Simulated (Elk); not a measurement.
# How a distortion at fixed volume moves the moments of TlCrO2

Aim: follow moments and order energies of TlCrO2 with a distortion at fixed volume.

Main program and level: Elk 11.2.3 (patched build); LDA (Perdew-Wang); all-electron APW+lo, Dirac cores, scalar-relativistic bands.

### 1. Set-up

It takes space group P-3m1 (No. 164, trigonal). The conventional cell has a = 3.611 Å, b = 3.611 Å, c = 6.983 Å, α = 90.00°, β = 90.00°, γ = 120.00°. Nearest to Cr lie 6 O at 2.45 Å. Nearest to Tl lie 6 O at 3.04 Å. O has 3 Cr at 2.45 Å nearest. invented: TlCrTe2 (P-3m1) with O for Te. Farther neighbours and most contacts between anions are not listed.

Structure file:

```cif
data_structure
_symmetry_space_group_name_H-M 'P-3m1'
_symmetry_Int_Tables_number 164
_cell_length_a 3.6106
_cell_length_b 3.6106
_cell_length_c 6.9834
_cell_angle_alpha 90.000
_cell_angle_beta 90.000
_cell_angle_gamma 120.000
_cell_volume 78.84
loop_
_atom_site_label
_atom_site_type_symbol
_atom_site_symmetry_multiplicity
_atom_site_Wyckoff_symbol
_atom_site_fract_x
_atom_site_fract_y
_atom_site_fract_z
_atom_site_occupancy
Cr1 Cr 1 b 0.00000 0.00000 0.50000 1
Tl1 Tl 1 a 0.00000 0.00000 0.00000 1
O1 O 2 d 0.66667 0.33333 0.68330 1
```

The cell is a made-up one and need not be a known phase.

The settings of this session are not all sound (see the inputs), so it shows what such settings give, not the properties of the crystal.

### 2. Factor 0.92, start ferro +

The series opens at one end, with each start in turn.

Lengths along c scale by the factor and those normal to it by its inverse root. Atoms keep their fractional places. The sphere radii are fixed at values that fit the tightest cell, so that all points share one basis rule.

Moments are seeded by fields in the spheres (the last three columns under atoms), set against the wanted direction and reduced each loop.

elk.in

```
! muffin-tin radii typed in the species files (bohr): O 1.8, Tl 2.8, Cr 2.4
tasks
  0

xctype
  3

rgkmax
  7.0

nempty
  12

swidth
  0.003

reducebf
  0.6

epsengy
  1e-05

maxscl
  100

lmaxi
  3

lmaxapw
  10

lmaxo
  8

spinpol
  .true.

sppath
  './'

avec
  7.11356555746 0.00000000000 0.00000000000
  -3.55678179364 6.16052853638 0.00000000000
  0.00000000000 0.00000000000 12.14090332620

atoms
  3
  'Cr.in'
  1
  0.0000000000 0.0000000000 0.5000000000   0.000000 0.000000 -0.225000
  'Tl.in'
  1
  0.0000000000 0.0000000000 0.0000000000   0.000000 0.000000 0.000000
  'O.in'
  2
  0.6666666700 0.3333333300 0.6833026200   0.000000 0.000000 0.000000
  0.3333333300 0.6666666700 0.3166973800   0.000000 0.000000 0.000000

ngridk
  4 4 2
```

Run with:

```console
> OMP_NUM_THREADS=2 elk
```

Numbers of over 12 decimals in the logs are rounded to 6 here.

Log:

```text
┌─────────────────────────┐
│ Elk code version 11.2.3 │
└─────────────────────────┘

All units are atomic (Hartree, Bohr, etc.)

┌─────────────────────────────────────────────────┐
│ Ground-state run starting from atomic densities │
└─────────────────────────────────────────────────┘

Lattice vectors :
   7.113565557       0.000000000       0.000000000
  -3.556781794       6.160528536       0.000000000
   0.000000000       0.000000000       12.14090333

Species : 1 (Cr)
 parameters loaded from : Cr.in
 name : chromium
 nuclear charge    :   -24.00000000
 electronic charge :    24.00000000
 atomic mass :    94783.09202
 muffin-tin radius :    2.400000000
 number of radial points in muffin-tin :    497
 inner part over the whole radius :   0.9857795597E-02
 number on inner part of muffin-tin    :    350
 approximate nuclear radius :   0.6987106690E-04
 number of mesh points to nuclear radius :    165
 atomic positions (lattice), magnetic fields (Cartesian) :
  1 :   0.00000000  0.00000000  0.00000000    0.00000000  0.00000000 -0.22500000

Species : 2 (Tl)
 parameters loaded from : Tl.in
 name : thallium
 nuclear charge    :   -81.00000000
 electronic charge :    81.00000000
 atomic mass :    372567.9643
 muffin-tin radius :    2.800000000
 number of radial points in muffin-tin :    697
 inner part over the whole radius :   0.9778417117E-02
 number on inner part of muffin-tin    :    500
 approximate nuclear radius :   0.1043008296E-03
 number of mesh points to nuclear radius :    263
 atomic positions (lattice), magnetic fields (Cartesian) :
  1 :   0.00000000  0.00000000  0.50000000    0.00000000  0.00000000  0.00000000

Species : 3 (O)
 parameters loaded from : O.in
 name : oxygen
 nuclear charge    :   -8.000000000
 electronic charge :    8.000000000
 atomic mass :    29165.12205
 muffin-tin radius :    1.800000000
 number of radial points in muffin-tin :    297
 inner part over the whole radius :   0.9713390765E-02
 number on inner part of muffin-tin    :    204
 approximate nuclear radius :   0.5115538663E-04
 number of mesh points to nuclear radius :     87
 atomic positions (lattice), magnetic fields (Cartesian) :
  1 :  -0.33333333  0.33333333  0.18330262    0.00000000  0.00000000  0.00000000
  2 :   0.33333333 -0.33333333 -0.18330262    0.00000000  0.00000000  0.00000000

Total number of atoms per unit cell :    4
Total muffin-tin volume :    198.7162073
 ratio of muffin-tin to unit cell volume :   0.3734882787

Spin treatment :
 spin-polarised
 global magnetic field (Cartesian) :    0.000000000       0.000000000       0.000000000
 collinear magnetisation in z-direction

Number of Bravais lattice symmetries :    4
Number of crystal symmetries         :    2
Crystal has inversion symmetry
Real symmetric eigensolver will be used

k-point grid :      4     4     2
k-point offset :    0.000000000       0.000000000       0.000000000
k-point set is reduced with full crystal symmetry group
Total number of k-points :       20

Muffin-tin radius times maximum |G+k| :    7.000000000
 using average radius
Maximum |G+k| for APW functions       :    3.181818182
Maximum (1/2)|G+k|²                   :    5.061983471
Maximum |G| for potential and density :    12.00000000
Constant for pseudocharge density :    8
 order of it for each species :   15  15  15
 order of it for pair densities of each species (exact exchange by exxq0 0: 17) :   12  15   5
Radial integration step length :    1

G-vector grid sizes :     28    28    48
Number of G-vectors :    15533

Maximum angular momentum used for
 APW functions            :   10
 outer part of muffin-tin :    8
 inner part of muffin-tin :    3

Number of empty states         :     48
Total number of valence states :    142
Total number of core states    :     76

Third-order local-orbitals added for an l without core states : T
Total number of local-orbitals :     56

Exchange-correlation functional :      3     0     0
 Perdew-Wang/Ceperley-Alder, Phys. Rev. B 45, 13244 (1992)
 gradient requirement :    0
 local density approximation (LDA)

Smearing type :    3
 Fermi-Dirac
Smearing width :   0.3000000000E-02
Effective electronic temperature (K) :    947.3250744

Mixing type :    3
 Broyden mixing, J. Phys. A: Math. Gen. 17, L317 (1984)

Kohn-Sham potential initialised from atomic data

┌──────────────────────────────┐
│ Self-consistent loop started │
└──────────────────────────────┘

┌─────────────────┐
│ Loop number : 1 │
└─────────────────┘

Energies :
 Fermi                       :     0.63049064907748E-01
 sum of occupied eigenvalues :     -13223.134448609
 electron kinetic            :      24694.377558289
 core electron kinetic       :      24336.887689400
 Coulomb                     :     -45736.264703435
 Coulomb potential           :     -37354.299850832
 nuclear-nuclear             :     -1505.8260927929
 electron-nuclear            :     -51131.529049555
 Hartree                     :      6901.0904389126
 Madelung                    :     -27059.114778019
 xc potential                :     -563.13413317390
 xc effective B-field        :    -0.74961392986539E-01
 external B-field            :      0.000000
 exchange                    :     -421.36008220264
 correlation                 :     -11.610828066446
 electron entropic           :    -0.34955378702855E-02
 total energy                :     -21474.861550953
 (external B-field energy excluded from total)

Density of states at Fermi energy :    115.6585008
 (states/Hartree/unit cell)

Estimated indirect band gap :   0.3082850083E-02
 from k-point 19 to k-point 11
Estimated direct band gap   :   0.7430938746E-02
 at k-point 2

Charges :
 core                        :    76.00000000
 valence                     :    45.00000000
 interstitial                :    4.662529716
 muffin-tins (core leakage)
  species : 1 (Cr)
   atom 1                    :    20.34015138     ( -0.3576939575E-05)
  species : 2 (Tl)
   atom 1                    :    79.40664466     (  0.3140143918E-04)
  species : 3 (O)
   atom 1                    :    8.295337120     ( -0.4514631382E-05)
   atom 2                    :    8.295337120     ( -0.4514631382E-05)
 total in muffin-tins        :    116.3374703
 total calculated charge     :    121.0001323
 total charge                :    121.0000000
 error                       :   0.1323493527E-03

Moments :
 interstitial                :   0.2907782848
 muffin-tins
  species : 1 (Cr)
   atom 1                    :    1.877442404
  species : 2 (Tl)
   atom 1                    :   0.2728598120E-01
  species : 3 (O)
   atom 1                    :   0.4676579958E-02
   atom 2                    :   0.4676579958E-02
 total in muffin-tins        :    1.914081546
 total moment                :    2.204859830

[... earlier loops left out ...]

┌──────────────────┐
│ Loop number : 23 │
└──────────────────┘

Energies :
 Fermi                       :     0.64902289295106E-01
 sum of occupied eigenvalues :     -13219.844537717
 electron kinetic            :      24703.354277933
 core electron kinetic       :      24338.438698803
 Coulomb                     :     -45745.909018340
 Coulomb potential           :     -37348.183942204
 nuclear-nuclear             :     -1505.8260927929
 electron-nuclear            :     -51157.089410798
 Hartree                     :      6917.0064852506
 Madelung                    :     -27071.817047238
 xc potential                :     -574.80850172791
 xc effective B-field        :    -0.206372
 external B-field            :      0.000000
 exchange                    :     -421.75510967530
 correlation                 :     -11.603053535753
 electron entropic           :    -0.56360224764736E-03
 total energy                :     -21475.913467221
 (external B-field energy excluded from total)

Density of states at Fermi energy :    16.10551058
 (states/Hartree/unit cell)

Estimated indirect band gap :   0.1206550694E-01
 from k-point 7 to k-point 13
Estimated direct band gap   :   0.1450612479E-01
 at k-point 11

Charges :
 core                        :    76.00000000
 valence                     :    45.00000000
 interstitial                :    4.721931075
 muffin-tins (core leakage)
  species : 1 (Cr)
   atom 1                    :    22.14159607     ( -0.3576939996E-05)
  species : 2 (Tl)
   atom 1                    :    79.39945339     (  0.2958260372E-04)
  species : 3 (O)
   atom 1                    :    7.368509732     ( -0.4514528235E-05)
   atom 2                    :    7.368509732     ( -0.4514528235E-05)
 total in muffin-tins        :    116.2780689
 total calculated charge     :    121.0001582
 total charge                :    121.0000000
 error                       :   0.1582284524E-03

Moments :
 interstitial                :   0.2339011706
 muffin-tins
  species : 1 (Cr)
   atom 1                    :    3.312771399
  species : 2 (Tl)
   atom 1                    :  -0.2039590760E-02
  species : 3 (O)
   atom 1                    :  -0.2718105688
   atom 2                    :  -0.2718105688
 total in muffin-tins        :    2.767110671
 total moment                :    3.001011842

┌──────────────────────────────┐
│ Self-consistent loop stopped │
└──────────────────────────────┘

Wrote STATE.OUT
```

Wall time 2.5 min (2 threads of Arm Neoverse V1, shared host); peak memory 0.24 GiB; 5 min of CPU time.

Spin moment in the muffin-tin sphere by atom:

```csv
atom,spin moment in the muffin-tin sphere (μB)
Cr1,3.31
Tl2,0.00
O3,-0.27
O4,-0.27
```

Read from the output:

| Quantity | Value |
| --- | --- |
| density of states at the Fermi level | 0.5919 states/eV/cell |
| moment between the spheres | 0.2339 μB |
| magnetization | 3.001 μB |
| final state | ferromagnetic |

After 23 cycles the largest moment stands at 3.31 μB.

### 3. Factor 0.92, start no spin polarisation

Changes to elk.in since step 2:

```diff
@@ -16,5 +16,2 @@
 
-reducebf
-  0.6
-
 epsengy
@@ -34,5 +31,2 @@
 
-spinpol
-  .true.
-
 sppath
@@ -49,3 +43,3 @@
   1
-  0.0000000000 0.0000000000 0.5000000000   0.000000 0.000000 -0.225000
+  0.0000000000 0.0000000000 0.5000000000   0.000000 0.000000 0.000000
   'Tl.in'
```

Run with:

```console
> OMP_NUM_THREADS=2 elk
```

Log:

```text
┌─────────────────────────┐
│ Elk code version 11.2.3 │
└─────────────────────────┘

All units are atomic (Hartree, Bohr, etc.)

┌─────────────────────────────────────────────────┐
│ Ground-state run starting from atomic densities │
└─────────────────────────────────────────────────┘

Lattice vectors :
   7.113565557       0.000000000       0.000000000
  -3.556781794       6.160528536       0.000000000
   0.000000000       0.000000000       12.14090333

Species : 1 (Cr)
 muffin-tin radius :    2.400000000
[...]
species : 1 (Cr)
   atom 1                    :    22.12120626     ( -0.3576940651E-05)
  species : 2 (Tl)
   atom 1                    :    79.40030539     (  0.2956929200E-04)
  species : 3 (O)
   atom 1                    :    7.356643972     ( -0.4514545018E-05)
   atom 2                    :    7.356643972     ( -0.4514545018E-05)
 total in muffin-tins        :    116.2347996
 total calculated charge     :    121.0001518
 total charge                :    121.0000000
 error                       :   0.1517908132E-03

┌──────────────────────────────┐
│ Self-consistent loop stopped │
└──────────────────────────────┘

Wrote STATE.OUT

[key lines of the parts left out:]
total energy                :     -21475.850949380
```

Run time: 27 s. Hardware: 2 threads; peak memory 0.12 GiB; 51 s of CPU time.

Numbers from this step:

* density of states at the Fermi level: 12.65 states/eV/cell
* final state: non-magnetic (no spin polarisation)

It lies 1701 meV a seeded atom over the parallel start.

### 4. Factor 1.08, start ferro +

The other end of the series.

Changes to elk.in since step 3:

```diff
@@ -16,2 +16,5 @@
 
+reducebf
+  0.6
+
 epsengy
@@ -31,2 +34,5 @@
 
+spinpol
+  .true.
+
 sppath
@@ -35,5 +41,5 @@
 avec
-  7.11356555746 0.00000000000 0.00000000000
-  -3.55678179364 6.16052853638 0.00000000000
-  0.00000000000 0.00000000000 12.14090332620
+  6.56552371222 0.00000000000 0.00000000000
+  -3.28276094692 5.68591037206 0.00000000000
+  0.00000000000 0.00000000000 14.25236477423
 
@@ -43,3 +49,3 @@
   1
-  0.0000000000 0.0000000000 0.5000000000   0.000000 0.000000 0.000000
+  0.0000000000 0.0000000000 0.5000000000   0.000000 0.000000 -0.225000
   'Tl.in'
```

Run with:

```console
> OMP_NUM_THREADS=2 elk
```

Log:

```text
┌─────────────────────────┐
│ Elk code version 11.2.3 │
└─────────────────────────┘

All units are atomic (Hartree, Bohr, etc.)

┌─────────────────────────────────────────────────┐
│ Ground-state run starting from atomic densities │
└─────────────────────────────────────────────────┘

Lattice vectors :
   6.565523712       0.000000000       0.000000000
  -3.282760947       5.685910372       0.000000000
   0.000000000       0.000000000       14.25236477

Species : 1 (Cr)
 muffin-tin radius :    2.400000000
[...]
total charge                :    121.0000000
 error                       :   0.1434343889E-03

Moments :
 interstitial                :   0.2223128854
 muffin-tins
  species : 1 (Cr)
   atom 1                    :    3.200428205
  species : 2 (Tl)
   atom 1                    :   0.1410745520E-01
  species : 3 (O)
   atom 1                    :  -0.2372595884
   atom 2                    :  -0.2372595884
 total in muffin-tins        :    2.740016484
 total moment                :    2.962329369

┌──────────────────────────────┐
│ Self-consistent loop stopped │
└──────────────────────────────┘

Wrote STATE.OUT

[key lines of the parts left out:]
total energy                :     -21475.918843636
```

Run time: 2.5 min. Hardware: 2 threads; peak memory 0.24 GiB; 4.9 min of CPU time.

This step gave:

| Quantity | Value |
| --- | --- |
| density of states at the Fermi level | 1.363 states/eV/cell |
| moment between the spheres | 0.2223 μB |
| magnetization | 2.962 μB |
| final state | ferromagnetic |
| largest moment | 3.200 μB |

After 22 cycles the largest moment stands at 3.20 μB.

### 5. Trends

Largest sphere moment, ferro + against c at fixed volume:

```csv
c at fixed volume (factor),"largest sphere moment, ferro + (μB)"
0.9200,3.31
0.9600,3.28
1.0000,3.25
1.0400,3.23
1.0800,3.20
```

The energy less that of the parallel start, no spin polarisation by c at fixed volume:

```csv
c at fixed volume (factor),"energy less that of the parallel start, no spin polarisation (meV a seeded atom)"
0.9200,1701
0.9600,1694
1.0000,1644
1.0400,1566
1.0800,1467
```

### 6. Results

```json
{
  "moment, parallel start": "3.20 to 3.31 μB",
  "states met from spin-polarised starts": "ferromagnetic"
}
```

In words: The moment of the parallel start goes from 3.31 μB at 0.92 to 3.20 μB at 1.08. The spinless run goes from 1701 to 1467 meV a seeded atom against the parallel start.

[Logs and program files are shortened in this print: banners, set-up blocks, solver, clock and traceback lines can be left out without a mark of their own.]

[Logs are printed without paths, hosts, clocks, repeated set-up lines and the standing remarks that a program may print on its own settings, such as how far it seeks lower states.]

[Hosts, paths, dates, database ids (printed as entryN), source tags and the programs' standing remarks are cut or masked in the printed files.]

[Where a cell is said to come from a database of computed structures, the database is the Materials Project.]
